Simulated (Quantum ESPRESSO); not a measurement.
# The (111) face of fcc Sr (6-atom slab): surface electronic structure, part 4 of 8

Wanted: the bands by layer, the work function or ionisation potential, and valence spectra of the (111) face of fcc Sr (6-atom slab).

Quantum ESPRESSO 7.5; DFT, PBE, plane waves, ultrasoft GBRV pseudopotentials, scalar-relativistic (the session's first sound run).

So far. Step 2 (The crystal that the slab is cut from: self-consistent …): The run ends at a pressure of -0.31 GPa. Step 4 (Projected DOS and spectra): At the Fermi level the DOS is 1.40 states/eV a cell, and on the broadened curves Sr 4d holds 57 % of the total there.

## 5. Relaxation

System of this step: Sr. The cell holds 6 atoms: 6 Sr. Cell: a = 4.303 Å, b = 4.303 Å, c = 33.565 Å, α = 90.0°, β = 90.0°, γ = 60.0°. It derives from Sr. How the cell was made: stoichiometric; both faces alike. Regions: L1, 1 atom (1 Sr); L2, 1 atom (1 Sr); L3, 1 atom (1 Sr); rest, 3 atoms (3 Sr). Vacuum lies along c.

The cut or typed positions aren't at rest, and spectra shift with geometry, so the relaxation comes first. 2 atoms are held to stand for the bulk.

relax.in reads:

```
&control
  calculation = 'relax'
  prefix = 'pes'
  outdir = './tmp'
  pseudo_dir = './pp'
  tprnfor = .true.
  nstep = 45
  forc_conv_thr = 0.00117
/
&system
  ibrav = 0
  nat = 6
  ntyp = 1
  ecutwfc = 40.0
  ecutrho = 200.0
  occupations = 'smearing'
  nbnd = 38
  smearing = 'fd'
  degauss = 0.00367
/
&electrons
  conv_thr = 3.6e-08
  mixing_beta = 0.3
  electron_maxstep = 120
  mixing_mode = 'local-TF'
/
&ions
/
ATOMIC_SPECIES
Sr 87.6200 sr_pbe_v1.uspp.F.UPF
CELL_PARAMETERS angstrom
 4.302532632 0.000000000 0.000000000
 2.151266316 3.726102560 0.000000000
 0.000000000 0.000000000 33.565015915
ATOMIC_POSITIONS crystal
Sr 0.000000000 0.000000000 0.761656600
Sr 0.333333333 0.333333333 0.656993960
Sr 0.666666667 0.666666667 0.552331320 0 0 0
Sr 1.000000000 0.000000000 0.447668680 0 0 0
Sr 0.333333333 0.333333333 0.343006040
Sr 0.666666667 0.666666667 0.238343400
K_POINTS automatic
12 12 1 0 0 0
```

Launch:

```
OMP_NUM_THREADS=1 mpirun -n 4 pw.x -nk 4 -in relax.in > relax.out
```

What it wrote:

```text
[banner, memory and clock lines left out]
Program PWSCF v.7.5 starts

          URL

     Message from routine setup:
     using ibrav=0 with symmetry is DISCOURAGED, use correct ibrav instead

     G-vector sticks info

     bravais-lattice index     =            0
     lattice parameter (alat)  =       8.1306  a.u.
     unit-cell volume          =    3631.3026 (a.u.)^3
     number of atoms/cell      =            6
     number of atomic types    =            1
     number of electrons       =        60.00
     number of Kohn-Sham states=           38
     kinetic-energy cutoff     =      40.0000  Ry
     charge density cutoff     =     200.0000  Ry
     scf convergence threshold =      3.6E-08
     mixing beta               =       0.3000
     number of iterations used =            8  local-TF  mixing
     energy convergence thresh.=      1.0E-04
     force convergence thresh. =      1.2E-03
     Exchange-correlation= SLA  PW   PBE  PBE
                           (   1   4   3   4   0   0   0)
     nstep                     =           45

     celldm(1)=   8.130608  celldm(2)=   0.000000  celldm(3)=   0.000000
     celldm(4)=   0.000000  celldm(5)=   0.000000  celldm(6)=   0.000000

     crystal axes: (cart. coord. in units of alat)
               a(1) = (   1.000000   0.000000   0.000000 )
               a(2) = (   0.500000   0.866025   0.000000 )
               a(3) = (   0.000000   0.000000   7.801223 )

     reciprocal axes: (cart. coord. in units 2 pi/alat)
               b(1) = (  1.000000 -0.577350  0.000000 )
               b(2) = (  0.000000  1.154701  0.000000 )
               b(3) = (  0.000000  0.000000  0.128185 )

     PseudoPot. # 1 for Sr read from file:
     ./pp/sr_pbe_v1.uspp.F.UPF
     Pseudo is Ultrasoft + core correction, Zval = 10.0
     Generated by new atomic code, or converted to UPF format
     Using radial grid of  883 points,  6 beta functions with:
                l(1) =   0
                l(2) =   0
                l(3) =   1
                l(4) =   1
                l(5) =   2
                l(6) =   2
     Q(r) pseudized with  6 coefficients,  rinner =    1.400   1.400   1.400
                                                       1.400   1.400

     atomic species   valence    mass     pseudopotential
     Sr               10.00    87.62000     Sr( 1.00)

     12 Sym. Ops., with inversion, found ( 6 have fractional translation)

   Cartesian axes

     site n.     atom                  positions (alat units)
         1        Sr     tau(   1) = (   0.0000000   0.0000000   5.9418529  )
         2        Sr     tau(   2) = (   0.5000000   0.2886751   5.1253563  )
         3        Sr     tau(   3) = (   1.0000000   0.5773503   4.3088597  )
         4        Sr     tau(   4) = (   1.0000000   0.0000000   3.4923631  )
         5        Sr     tau(   5) = (   0.5000000   0.2886751   2.6758666  )
         6        Sr     tau(   6) = (   1.0000000   0.5773503   1.8593700  )

     number of k points=    19  Fermi-Dirac smearing, width (Ry)=  0.0037
                       cart. coord. in units 2pi/alat
        k(    1) = (   0.0000000   0.0000000   0.0000000), wk =   0.0138889
        k(    2) = (   0.0000000   0.0962250   0.0000000), wk =   0.0833333
        k(    3) = (   0.0000000   0.1924501   0.0000000), wk =   0.0833333
        k(    4) = (   0.0000000   0.2886751   0.0000000), wk =   0.0833333
        k(    5) = (   0.0000000   0.3849002   0.0000000), wk =   0.0833333
        k(    6) = (   0.0000000   0.4811252   0.0000000), wk =   0.0833333
        k(    7) = (   0.0000000  -0.5773503   0.0000000), wk =   0.0416667
        k(    8) = (   0.0833333   0.1443376   0.0000000), wk =   0.0833333
        k(    9) = (   0.0833333   0.2405626   0.0000000), wk =   0.1666667
        k(   10) = (   0.0833333   0.3367877   0.0000000), wk =   0.1666667
        k(   11) = (   0.0833333   0.4330127   0.0000000), wk =   0.1666667
        k(   12) = (   0.0833333  -0.6254628   0.0000000), wk =   0.1666667
        k(   13) = (   0.1666667   0.2886751   0.0000000), wk =   0.0833333
        k(   14) = (   0.1666667   0.3849002   0.0000000), wk =   0.1666667
        k(   15) = (   0.1666667  -0.6735753   0.0000000), wk =   0.1666667
        k(   16) = (   0.1666667  -0.5773503   0.0000000), wk =   0.0833333
        k(   17) = (   0.2500000  -0.7216878   0.0000000), wk =   0.0833333
        k(   18) = (   0.2500000  -0.6254628   0.0000000), wk =   0.1666667
        k(   19) = (   0.3333333  -0.5773503   0.0000000), wk =   0.0277778

     Dense  grid:   173601 G-vectors     FFT dimensions: (  45,  45, 288)

     Smooth grid:   124239 G-vectors     FFT dimensions: (  36,  36, 256)

     Check: negative core charge=   -0.000001

     Initial potential from superposition of free atoms

     starting charge      59.7981, renormalised to      60.0000

     negative rho (up, down):  3.853E-01 0.000E+00
     Starting wfcs are   78 randomized atomic wfcs

     per-process dynamical memory:   166.7 Mb

     Self-consistent Calculation

     iteration #  1     ecut=    40.00 Ry     beta= 0.30
     Davidson diagonalization with overlap
     ethr =  1.00E-02,  avg # of iterations =  2.0

     negative rho (up, down):  3.862E-01 0.000E+00

     total energy              =    -420.87468088 Ry
     estimated scf accuracy    <       0.90087011 Ry

     iteration #  2     ecut=    40.00 Ry     beta= 0.30
     Davidson diagonalization with overlap
     ethr =  1.50E-03,  avg # of iterations =  1.0

     negative rho (up, down):  3.905E-01 0.000E+00

     total energy              =    -420.78290879 Ry
     estimated scf accuracy    <       0.61073526 Ry

     iteration #  3     ecut=    40.00 Ry     beta= 0.30
     Davidson diagonalization with overlap
     ethr =  1.02E-03,  avg # of iterations =  1.6

     negative rho (up, down):  3.921E-01 0.000E+00

     total energy              =    -420.82311865 Ry
     estimated scf accuracy    <       0.07619996 Ry

     iteration #  4     ecut=    40.00 Ry     beta= 0.30
     Davidson diagonalization with overlap
     ethr =  1.27E-04,  avg # of iterations =  2.1

     negative rho (up, down):  3.961E-01 0.000E+00

     total energy              =    -420.82153062 Ry
     estimated scf accuracy    <       0.17045271 Ry

     iteration #  5     ecut=    40.00 Ry     beta= 0.30
     Davidson diagonalization with overlap
     ethr =  1.27E-04,  avg # of iterations =  1.3

     negative rho (up, down):  3.992E-01 0.000E+00

     total energy              =    -420.82211007 Ry
     estimated scf accuracy    <       0.02975956 Ry

[...]
Sr               0.6666666670        0.6666666670        0.2392087004

     XML data file
     NEW-OLD atomic charge density approx. for the potential

     Check: negative core charge=   -0.000001

[...]
per-process dynamical memory:   189.5 Mb

     Self-consistent Calculation

[...]
End of self-consistent calculation

[...]
[... cut ...]
[...]
End of self-consistent calculation

[...]
k = 0.0833-0.6255 0.0000 ( 15539 PWs)   bands (ev):

[...]
k = 0.1667-0.6736 0.0000 ( 15517 PWs)   bands (ev):

[...]
k = 0.1667-0.5774 0.0000 ( 15522 PWs)   bands (ev):

[...]
k = 0.2500-0.7217 0.0000 ( 15534 PWs)   bands (ev):

[...]
k = 0.2500-0.6255 0.0000 ( 15522 PWs)   bands (ev):

[...]
k = 0.3333-0.5774 0.0000 ( 15480 PWs)   bands (ev):

[...]
the Fermi energy is     2.2437 ev

!    total energy              =    -420.82376279 Ry
[...]
smearing contrib. (-TS)   =      -0.00542937 Ry
     internal energy E=F+TS    =    -420.81833342 Ry

     The total energy is F=E-TS. E is the sum of the following terms:
     one-electron contribution =   -1372.33151167 Ry
     hartree contribution      =     685.39404143 Ry
     xc contribution           =    -108.66873855 Ry
     ewald contribution        =     374.78787536 Ry

     convergence has been achieved in   9 iterations

[...]
Forces acting on atoms (cartesian axes, Ry/au):

     atom    1 type  1   force =    -0.00000000    0.00000000   -0.00060152
     atom    2 type  1   force =     0.00000000   -0.00000000   -0.00174576
     atom    3 type  1   force =     0.00000000   -0.00000000    0.00077634
     atom    4 type  1   force =    -0.00000000   -0.00000000   -0.00077634
     atom    5 type  1   force =     0.00000000   -0.00000000    0.00174576
     atom    6 type  1   force =     0.00000000   -0.00000000    0.00060152

     Total force =     0.002611     Total SCF correction =     0.000018
     Energy error            =      1.2E-05 Ry
     Gradient error          =      1.7E-03 Ry/Bohr

     number of scf cycles    =  11
     number of bfgs steps    =  10

     energy             old  =    -420.8237512881 Ry
     energy             new  =    -420.8237627890 Ry

     CASE: energy            _new < energy            _old

     new trust radius        =       0.0114750245 bohr
     new conv_thr            =       0.0000000004 Ry

ATOMIC_POSITIONS (crystal)
Sr               0.0000000000        0.0000000000        0.7592148050
Sr               0.3333333330        0.3333333330        0.6579499859
Sr               0.6666666670        0.6666666670        0.5523313200    0   0   0
Sr               1.0000000000        0.0000000000        0.4476686800    0   0   0
Sr               0.3333333330        0.3333333330        0.3420500141
Sr               0.6666666670        0.6666666670        0.2407851950

     XML data file
     NEW-OLD atomic charge density approx. for the potential

     Check: negative core charge=   -0.000001

[...]
per-process dynamical memory:   189.5 Mb

     Self-consistent Calculation

[...]
Threshold (ethr) on eigenvalues was too large:
     Diagonalizing with lowered threshold

[...]
total energy              =    -420.82378329 Ry
     estimated scf accuracy    <       0.00001877 Ry

     iteration #  3     ecut=    40.00 Ry     beta= 0.30
     Davidson diagonalization with overlap
     ethr =  3.13E-08,  avg # of iterations =  1.2

     negative rho (up, down):  3.992E-01 0.000E+00

     total energy              =    -420.82378434 Ry
     estimated scf accuracy    <       0.00000040 Ry

     iteration #  4     ecut=    40.00 Ry     beta= 0.30
     Davidson diagonalization with overlap
     ethr =  6.66E-10,  avg # of iterations =  4.4

     negative rho (up, down):  3.992E-01 0.000E+00

     total energy              =    -420.82378441 Ry
     estimated scf accuracy    <       0.00000019 Ry

     iteration #  5     ecut=    40.00 Ry     beta= 0.30
     Davidson diagonalization with overlap
     ethr =  3.22E-10,  avg # of iterations =  1.7

     negative rho (up, down):  3.992E-01 0.000E+00

     total energy              =    -420.82378440 Ry
     estimated scf accuracy    <       0.00000007 Ry

     iteration #  6     ecut=    40.00 Ry     beta= 0.30
     Davidson diagonalization with overlap
     ethr =  1.09E-10,  avg # of iterations =  2.3

     negative rho (up, down):  3.992E-01 0.000E+00

     total energy              =    -420.82378440 Ry
     estimated scf accuracy    <       0.00000002 Ry

     iteration #  7     ecut=    40.00 Ry     beta= 0.30
     Davidson diagonalization with overlap
     ethr =  3.13E-11,  avg # of iterations =  4.4

     negative rho (up, down):  3.992E-01 0.000E+00

     total energy              =    -420.82378440 Ry
     estimated scf accuracy    <          3.9E-09 Ry

     iteration #  8     ecut=    40.00 Ry     beta= 0.30
     Davidson diagonalization with overlap
     ethr =  6.47E-12,  avg # of iterations =  2.8

     negative rho (up, down):  3.992E-01 0.000E+00

     total energy              =    -420.82378439 Ry
     estimated scf accuracy    <          2.5E-09 Ry

     iteration #  9     ecut=    40.00 Ry     beta= 0.30
     Davidson diagonalization with overlap
     ethr =  4.25E-12,  avg # of iterations =  4.0

     negative rho (up, down):  3.992E-01 0.000E+00

     total energy              =    -420.82378439 Ry
     estimated scf accuracy    <          5.7E-10 Ry

     iteration # 10     ecut=    40.00 Ry     beta= 0.30
     Davidson diagonalization with overlap
     ethr =  9.52E-13,  avg # of iterations =  2.6

     negative rho (up, down):  3.992E-01 0.000E+00

     End of self-consistent calculation

[...]
k = 0.0000 0.1925 0.0000 ( 15468 PWs)   bands (ev):

[...]
k = 0.0000 0.2887 0.0000 ( 15508 PWs)   bands (ev):

[...]
2.9314   3.0900   3.2688   3.3016   3.3893   3.5125

          k = 0.0000 0.3849 0.0000 ( 15562 PWs)   bands (ev):

[...]
2.7687   2.8944   2.9112   2.9944   3.0923   3.1698

          k = 0.0000 0.4811 0.0000 ( 15526 PWs)   bands (ev):

[...]
2.5504   2.6704   2.7853   2.8447   2.8618   3.1596

          k = 0.0000-0.5774 0.0000 ( 15526 PWs)   bands (ev):

[...]
2.5091   2.6070   2.6188   2.8454   2.8457   3.2079

          k = 0.0833 0.1443 0.0000 ( 15441 PWs)   bands (ev):

[...]
2.8476   3.1651   3.5687   3.8799   3.9281   3.9834

          k = 0.0833 0.2406 0.0000 ( 15477 PWs)   bands (ev):

[...]
2.9191   3.1357   3.3911   3.4963   3.5344   3.6557

          k = 0.0833 0.3368 0.0000 ( 15526 PWs)   bands (ev):

[...]
-0.1464   0.0393   0.3704   0.8431   1.3731   1.8977   2.3638   2.7387
     2.9243   2.9415   3.0521   3.1172   3.1728   3.3152

          k = 0.0833 0.4330 0.0000 ( 15528 PWs)   bands (ev):

   -34.7081 -34.7081 -34.4139 -34.4110 -34.3562 -34.3562 -16.7421 -16.7421
   -16.7088 -16.7088 -16.6263 -16.6263 -16.4613 -16.4568 -16.4214 -16.4012
   -16.3781 -16.3697 -16.3620 -16.3547 -16.3347 -16.3295 -16.3041 -16.3040
     0.4611   0.6191   0.9025   1.3035   1.7413   2.1760   2.3564   2.5145
     2.6462   2.7808   2.8611   2.8756   2.9770   3.1002

          k = 0.0833-0.6255 0.0000 ( 15539 PWs)   bands (ev):

   -34.7070 -34.7070 -34.4124 -34.4104 -34.3552 -34.3552 -16.7394 -16.7394
   -16.7249 -16.7249 -16.6311 -16.6311 -16.4770 -16.4686 -16.4234 -16.4132
   -16.3817 -16.3767 -16.3678 -16.3590 -16.3357 -16.3315 -16.3087 -16.3086
     1.0730   1.1866   1.3766   1.596
```

It took 15 min on 4 MPI ranks of Intel Xeon Platinum 8488C (Sapphire Rapids), shared host.

Relaxation path:

| step | energy less that of the first step (eV) | largest force (eV/Å) |
| --- | --- | --- |
| 1 | 0.0000 | 0.0910 |
| 2 | -0.0004 | 0.0875 |
| 3 | -0.0009 | 0.0860 |
| 4 | -0.0016 | 0.0830 |
| 5 | -0.0025 | 0.0785 |
| 6 | -0.0038 | 0.0719 |
| 7 | -0.0054 | 0.0614 |
| 8 | -0.0072 | 0.0459 |
| 9 | -0.0083 | 0.0384 |
| 10 | -0.0084 | 0.0421 |
| 11 | -0.0086 | 0.0449 |
| 12 | -0.0089 | 0.0477 |
| 13 | -0.0093 | 0.0506 |
| 14 | -0.0101 | 0.0523 |
| 15 | -0.0113 | 0.0523 |
| 16 | -0.0128 | 0.0474 |
| 17 | -0.0141 | 0.0336 |

The atoms that moved most (Å):

| atom | dx | dy | dz | length |
| --- | --- | --- | --- | --- |
| Sr6 | 0.000 | 0.000 | 0.202 | 0.202 |
| Sr1 | 0.000 | 0.000 | -0.202 | 0.202 |
| Sr5 | 0.000 | 0.000 | 0.047 | 0.047 |
| Sr2 | 0.000 | 0.000 | -0.047 | 0.047 |

Final coordinates:

```xyz
6
Lattice="4.3025 0.0000 0.0000 2.1513 3.7261 0.0000 0.0000 0.0000 33.5650" Properties=species:S:1:pos:R:3
Sr    0.0000    0.0000   25.3629
Sr    2.1513    1.2420   22.0052
Sr    4.3025    2.4841   18.5390
Sr    4.3025    0.0000   15.0260
Sr    2.1513    1.2420   11.5599
Sr    4.3025    2.4841    8.2021
```

This step gave:

```yaml
free_energy: -5725.6045 eV
fermi_energy: 2.251 eV
```

The relaxation ends 2.4 meV an atom lower, with a reported largest force of 0.034 eV/Å.

[end of part 4 of 8]

[Logs are printed without paths, hosts, clocks, repeated set-up lines and the standing remarks that a program may print on its own settings, such as how far it seeks lower states.]

[Hosts, paths, dates, database ids (printed as entryN), source tags and the programs' standing remarks are cut or masked in the printed files.]

[Maps of the electrostatic potential energy from the unnamed code leave out the sawtooth potential of an applied field or a dipole correction, so their vacuum need not be flat; work functions include it.]
